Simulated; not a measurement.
# SrMoO3 (Pm-3m): from the cell to its phonons, part 2 of 2

How does SrMoO3 (Pm-3m) vibrate, and is this structure a minimum?

DFT PBEsol, scalar-relativistic, plane waves, PAW; PAW set soft_1.

So far. Step 4 (Relaxing to small forces for the phonons): The forces vanish by symmetry and the pressure is -0.003 GPa, within the tolerances set. The cell now holds 12.33 Å³/atom. Step 5 (Linear response at the zone centre): Before it was imposed, the acoustic sum rule was missed by 2.8e-4 eV/Å². Small misses are needed for a sound result but don't prove that mesh and cutoff are converged. The lowest optical mode is real, 105 cm⁻¹. The relaxed cell has a = 3.951 Å (conventional setting).

## 6. Phonons on a q mesh

Stability and thermal properties need the whole zone. Linear response on a 4×4×4 q mesh gives force constants as far as a supercell of that size would.

Input file input.yaml:

```yaml
crystal:
  lattice:
    - [3.9505404181, 0.0, 0.0]
    - [0.0, 3.9505404181, 0.0]
    - [0.0, 0.0, 3.9505404181]
  atoms:
    - { symbol: Sr, position: [0.5, 0.5, 0.5] }
    - { symbol: Mo, position: [0.0, 0.0, 0.0] }
    - { symbol: O, position: [0.5, 0.0, 0.0] }
    - { symbol: O, position: [0.0, 0.5, 0.0] }
    - { symbol: O, position: [0.0, 0.0, 0.5] }
kpoints:
  mp_grid: { grid: [12, 12, 12] }
hamiltonian:
  xc: pbesol
  pseudopotentials: { kind: paw, paw: { folder: soft_1 }, xc_functional: pbe }
scf:
  occupations: { method: methfessel_paxton, width: 0.2 }
output:
  eigenvalues: true
phonons:
  method: dfpt
  qmesh: [4, 4, 4]
  temperatures: { t_max: 1000, t_step: 50 }
  qpath:
    path:
      - [[0.0, 0.0, 0.0], [0.0, 0.5, 0.0], [0.5, 0.5, 0.0], [0.0, 0.0, 0.0], [0.5, 0.5, 0.5], [0.0, 0.5, 0.0]]
      - [[0.5, 0.5, 0.5], [0.5, 0.5, 0.0]]
    npoints: 10
```

Run with:

```console
$ dft run input.yaml --threads 4 --pin off --max-ram 10240MiB --backend cpu --events-out ev --progress --plain --runs-dir out
```

It took 30 min on 4 threads of Arm Neoverse V2, shared host; peak memory 5.9 GiB; 2 h of CPU time.

This step gave:

* sum-rule residual before enforcement: 2.82e-4 eV/Å²
* lowest frequency on the path: -21.19 cm⁻¹
* highest frequency on the path or at a solved wavevector: 714.2 cm⁻¹
* lowest mode on the q mesh (acoustic modes at Γ apart): -21.16 cm⁻¹

Frequencies (cm⁻¹) solved at each irreducible wavevector; negative means imaginary. Frequencies by wavevector, by row:

```
q in reciprocal lattice units  star  mode 1  mode 2  mode 3  mode 4  mode 13  mode 14  mode 15
                        0 0 0     1       0       0       0   104.8    643.9    643.9    643.9
                     0 0 0.25     6    62.5    62.5   108.2   108.2    638.2    638.2      687
                     0 0 -0.5     3    81.7    81.7   120.8   120.8    630.2    630.2    678.5
                  0 0.25 0.25    12    75.7    82.9   108.4   122.8      632    683.6    686.7
                  0 0.25 -0.5    12    80.2    90.1   110.9   145.5    623.2    677.9    687.3
                  0 -0.5 -0.5     3    31.5    78.8      96      96    613.4    689.1    701.4
               0.25 0.25 0.25     8    91.5    91.5     100   164.3    681.4    683.6    683.6
               0.25 0.25 -0.5    12    89.1    97.7     108   164.5    677.2    680.4    688.2
               0.25 -0.5 -0.5     6   -10.7    96.1   103.7   103.7    678.3    691.7    704.3
               -0.5 -0.5 -0.5     1   -21.2   -21.2   -21.2   110.5    709.8    709.8    714.2
```

Interpolated from a 4×4×4 q mesh. The phonon branches at the labelled points (cm⁻¹):

```
    point  branch 1  branch 2  branch 3  branch 4  branch 12  branch 13  branch 14  branch 15
        Γ         0         0         0       105        384        644        644        644
  halfway        62        62       108       108        430        638        638        687
        X        82        82       121       121        456        630        630        678
  halfway        80        90       111       146        444        623        678        687
        M        32        79        96        96        416        613        689        701
  halfway        76        83       108       123        433        632        684        687
        Γ         0         0         0       105        384        644        644        644
  halfway        92        92       100       164        431        681        684        684
        R       -21       -21       -21       110        405        710        710        714
  halfway        89        98       108       164        436        677        680        688
        X        82        82       121       121        456        630        630        678
jump to R       -21       -21       -21       110        405        710        710        714
  halfway       -11        96       104       104        410        678        692        704
        M        32        79        96        96        416        613        689        701
```

Tetrahedra on a 16×16×16 mesh, mean over bins of 10 cm-1. Interpolated from a 4×4×4 q mesh. Phonon density of states against wavenumber; read off at these points:

```
wavenumber (cm⁻¹)  phonon density of states (1/cm⁻¹/cell)
              -25                                       0
                5                                  2.2e-4
               25                                  9.1e-4
               55                                  0.0066
               75                                  0.0368
               85                                  0.0847
              105                                  0.0918
              125                                  0.0215
              155                                  0.0302
              175                                  0.0262
              205                                  0.0208
              235                                  0.0274
              255                                  0.0177
              285                                  0.0333
              295                                  0.0489
              305                                  0.0320
              335                                  0.0209
              355                                 0.00856
              385                                  0.0553
              405                                  0.0265
              435                                  0.0379
              455                                 0.00577
              485                                       0
              515                                       0
              535                                       0
              565                                       0
              585                                       0
              615                                 0.00197
              635                                  0.0286
              665                                  0.0228
              685                                  0.0830
              715                                  3.7e-4
```

The partial phonon density of states has structure finer than the step of the table below, so its rows give means over 20 cm⁻¹, whole bins alone (the curve runs from -10 to 744 cm⁻¹). Peaks (cm⁻¹: height): Mo 160.7: 0.0175, 227.1: 0.0146, 288.8: 0.0133, 388.4: 0.00973, 435.8: 0.00633, 639.7: 0.00241; O 160.7: 0.0238, 293.5: 0.0337, 388.4: 0.0435, 435.8: 0.0260, 687.2: 0.0777; Sr 103.8: 0.0721.

Phonopy on the run's constants, 15x15x15 mesh, Gaussian sigma 5.4 cm-1. Interpolated from a 4×4×4 q mesh. Table of partial phonon density of states by wavenumber; means over each step; values in 1/cm⁻¹/cell:

```
wavenumber (cm⁻¹)       Mo        O       Sr
                0   2.1e-5   1.3e-5   1.9e-5
               20   1.5e-4   9.7e-4   1.5e-4
               40   6.0e-4  0.00188   9.3e-4
               60  0.00152  0.00188  0.00597
               80  0.00272  0.00513   0.0512
              100  0.00484  0.00403   0.0639
              120  0.00837   0.0101   0.0184
              140   0.0102   0.0100  0.00281
              160   0.0156   0.0194  0.00236
              180  0.00942  0.00968   8.4e-4
              200  0.00747  0.00833   4.0e-4
              220   0.0137   0.0114   9.0e-4
              240   0.0116  0.00924   6.2e-4
              260  0.00824  0.00698   1.9e-4
              280   0.0105   0.0151   2.9e-4
              300  0.00751   0.0305   1.9e-4
              320  0.00301   0.0178   2.1e-5
              340  0.00253   0.0169   1.0e-5
              360  0.00316   0.0186   3.4e-5
              380  0.00803   0.0377   2.5e-4
              400  0.00490   0.0310   2.5e-4
              420  0.00268   0.0166   8.1e-5
              440  0.00533   0.0205   1.2e-4
              460  0.00112  0.00317   1.3e-5
              480   1.8e-6   4.6e-6        0
              500        0        0        0
              520        0        0        0
              540        0        0        0
              560        0        0        0
              580        0        0        0
              600   1.8e-5   1.9e-4        0
              620   8.3e-4  0.00821        0
              640  0.00221   0.0242        0
              660  0.00148   0.0218        0
              680  0.00156   0.0497        0
              700   7.1e-4   0.0376        0
              720   8.8e-6  0.00139        0
```

Symmetry leaves 10 wavevectors to solve. The lowest mode among them, the acoustic zeros apart, lies at q = (-0.5, -0.5, -0.5) and is imaginary, 21.2i cm⁻¹, so the energy falls along it.

## 7. Isotope substitution, element Mo, natural mass 95.95 amu

An isotope changes the mass and not the force constants, so no new electronic calculation is needed; the shifts show which modes move this element.

The same force constants with the mass of Mo changed from 95.950 to 99.907 u (phonopy, no LO-TO term). Both lists are sorted by frequency; levels can cross, so a row need not hold one and the same mode. Modes under 3 cm⁻¹ are left out. Isotope shifts, by row, the first 40 of 57 rows:

```
       q  rank  natural mass (cm⁻¹)  changed mass (cm⁻¹)
   0 0 0     4                104.8                104.3
   0 0 0     5                104.8                104.3
   0 0 0     6                104.8                104.3
   0 0 0     7                315.6                315.6
   0 0 0     8                315.6                315.6
   0 0 0     9                315.6                315.6
   0 0 0    10                383.9                381.8
   0 0 0    11                383.9                381.8
   0 0 0    12                383.9                381.8
   0 0 0    13                643.9                642.8
   0 0 0    14                643.9                642.8
   0 0 0    15                643.9                642.8
0 0 0.25     1                62.47                62.14
0 0 0.25     2                62.47                62.14
0 0 0.25     3                108.2                107.3
0 0 0.25     4                108.2                107.3
0 0 0.25     5                109.2                109.1
0 0 0.25     6                176.3                174.1
0 0 0.25     7                308.9                308.9
0 0 0.25     8                308.9                308.9
0 0 0.25     9                328.4                328.4
0 0 0.25    10                371.8                  370
0 0 0.25    11                371.8                  370
0 0 0.25    12                  430                427.5
0 0 0.25    13                638.2                637.1
0 0 0.25    14                638.2                637.1
0 0 0.25    15                  687                686.3
0 0 -0.5     1                81.69                81.69
0 0 -0.5     2                81.69                81.69
0 0 -0.5     3                120.8                119.1
0 0 -0.5     4                120.8                119.1
0 0 -0.5     5                134.2                134.2
0 0 -0.5     6                228.5                225.2
0 0 -0.5     7                286.9                286.9
0 0 -0.5     8                286.9                286.9
0 0 -0.5     9                338.3                338.3
0 0 -0.5    10                359.5                358.1
0 0 -0.5    11                359.5                358.1
0 0 -0.5    12                  456                453.3
0 0 -0.5    13                630.2                629.1
```

A mode of this element alone would shift by -2.00 %. The highest zone-centre frequency without the field goes from 643.9 to 642.8 cm⁻¹ (-0.2 %). The product of the frequency ratios over all optical modes at Γ is 0.965; the product rule, (m/m′)^(3k/2) (M′/M)^(3/2) with k = 1 such atoms and M the mass of the cell, gives 0.965.

## 8. Another isotope, element O, natural mass 15.999 amu

The same for O, from 16.00 to 18.00 u.

The same force constants with the mass of O changed from 15.999 to 17.999 u (phonopy, no LO-TO term). Both lists are sorted by frequency; levels can cross, so a row need not hold one and the same mode. Modes under 3 cm⁻¹ are left out. Isotope shifts, by row, the first 40 of 57 rows:

```
       q  rank  natural mass (cm⁻¹)  changed mass (cm⁻¹)
   0 0 0     4                104.8                103.8
   0 0 0     5                104.8                103.8
   0 0 0     6                104.8                103.8
   0 0 0     7                315.6                297.6
   0 0 0     8                315.6                297.6
   0 0 0     9                315.6                297.6
   0 0 0    10                383.9                368.1
   0 0 0    11                383.9                368.1
   0 0 0    12                383.9                368.1
   0 0 0    13                643.9                610.4
   0 0 0    14                643.9                610.4
   0 0 0    15                643.9                610.4
0 0 0.25     1                62.47                62.01
0 0 0.25     2                62.47                62.01
0 0 0.25     3                108.2                106.6
0 0 0.25     4                108.2                106.6
0 0 0.25     5                109.2                109.1
0 0 0.25     6                176.3                172.8
0 0 0.25     7                308.9                291.3
0 0 0.25     8                308.9                291.3
0 0 0.25     9                328.4                309.6
0 0 0.25    10                371.8                  356
0 0 0.25    11                371.8                  356
0 0 0.25    12                  430                412.8
0 0 0.25    13                638.2                605.2
0 0 0.25    14                638.2                605.2
0 0 0.25    15                  687                649.9
0 0 -0.5     1                81.69                81.69
0 0 -0.5     2                81.69                81.69
0 0 -0.5     3                120.8                118.7
0 0 -0.5     4                120.8                118.7
0 0 -0.5     5                134.2                134.2
0 0 -0.5     6                228.5                224.2
0 0 -0.5     7                286.9                270.5
0 0 -0.5     8                286.9                270.5
0 0 -0.5     9                338.3                318.9
0 0 -0.5    10                359.5                  343
0 0 -0.5    11                359.5                  343
0 0 -0.5    12                  456                438.1
0 0 -0.5    13                630.2                597.6
```

A mode of this element alone would shift by -5.72 %. The highest zone-centre frequency without the field goes from 643.9 to 610.4 cm⁻¹ (-5.2 %). The product of the frequency ratios over all optical modes at Γ is 0.612; the product rule, (m/m′)^(3k/2) (M′/M)^(3/2) with k = 3 such atoms and M the mass of the cell, gives 0.612.

## 9. Another isotope, element Sr, natural mass 87.62 amu

The same for Sr, from 87.62 to 85.91 u.

The same force constants with the mass of Sr changed from 87.620 to 85.909 u (phonopy, no LO-TO term). Both lists are sorted by frequency; levels can cross, so a row need not hold one and the same mode. Modes under 3 cm⁻¹ are left out. Isotope shifts, by row, the first 40 of 57 rows:

```
       q  rank  natural mass (cm⁻¹)  changed mass (cm⁻¹)
   0 0 0     4                104.8                105.4
   0 0 0     5                104.8                105.4
   0 0 0     6                104.8                105.4
   0 0 0     7                315.6                315.6
   0 0 0     8                315.6                315.6
   0 0 0     9                315.6                315.6
   0 0 0    10                383.9                383.9
   0 0 0    11                383.9                383.9
   0 0 0    12                383.9                383.9
   0 0 0    13                643.9                643.9
   0 0 0    14                643.9                643.9
   0 0 0    15                643.9                643.9
0 0 0.25     1                62.47                62.86
0 0 0.25     2                62.47                62.86
0 0 0.25     3                108.2                108.5
0 0 0.25     4                108.2                108.5
0 0 0.25     5                109.2                110.2
0 0 0.25     6                176.3                176.4
0 0 0.25     7                308.9                308.9
0 0 0.25     8                308.9                308.9
0 0 0.25     9                328.4                328.4
0 0 0.25    10                371.8                371.8
0 0 0.25    11                371.8                371.8
0 0 0.25    12                  430                  430
0 0 0.25    13                638.2                638.2
0 0 0.25    14                638.2                638.2
0 0 0.25    15                  687                  687
0 0 -0.5     1                81.69                 82.5
0 0 -0.5     2                81.69                 82.5
0 0 -0.5     3                120.8                120.8
0 0 -0.5     4                120.8                120.8
0 0 -0.5     5                134.2                135.5
0 0 -0.5     6                228.5                228.5
0 0 -0.5     7                286.9                286.9
0 0 -0.5     8                286.9                286.9
0 0 -0.5     9                338.3                338.3
0 0 -0.5    10                359.5                359.5
0 0 -0.5    11                359.5                359.5
0 0 -0.5    12                  456                  456
0 0 -0.5    13                630.2                630.2
```

A mode of this element alone would shift by +0.99 %. The highest zone-centre frequency without the field goes from 643.9 to 643.9 cm⁻¹ (+0.0 %). The product of the frequency ratios over all optical modes at Γ is 1.019; the product rule, (m/m′)^(3k/2) (M′/M)^(3/2) with k = 1 such atoms and M the mass of the cell, gives 1.019.

## 10. Summary of results

```json
{"space group after relaxation (within 0.01 Å)": "Pm-3m", "volume per atom": "12.3 Å³", "electronic character": "no gap on this mesh", "highest optical mode at the zone centre (no LO-TO term)": "644 cm⁻¹", "lowest optical zone-centre mode": "105 cm⁻¹", "lowest mode on the q mesh (acoustic modes at Γ apart)": "-21.2 cm⁻¹", "highest frequency on the path or at a solved wavevector": "714 cm⁻¹", "imaginary modes on the 4×4×4 q mesh": "yes"}
```

**Reading.** Modes are clearly imaginary (beyond 10i cm⁻¹) at 2 of the 10 irreducible wavevectors, most at q = (-0.5, -0.5, -0.5) (21.2i cm⁻¹), so this structure is not a minimum of the energy. The optical modes at Γ span 105 to 644 cm⁻¹. The highest mode in this list at Γ, 643.9 cm⁻¹, is mostly motion of O (91 % of the kinetic energy). Magnetic starts were tried first and their moments did not last, so the runs shown are non-magnetic; if the real compound is magnetic, its cell and modes can differ much. With no gap, or one that is small against the smearing, the frequencies hang on the k mesh and the smearing, most of all near Kohn anomalies. The PAW files were made for PBE and serve the other functionals too. A phonon run warned that its eigensolver left some bands unconverged in a pass. These are harmonic frequencies at zero temperature: anharmonic shifts, linewidths and thermal expansion are left out.

[Logs are printed without paths, hosts, clocks, repeated set-up lines and the standing remarks that a program may print on its own settings, such as how far it seeks lower states.]

[Hosts, paths, dates, database ids (printed as entryN), source tags and the programs' standing remarks are cut or masked in the printed files.]
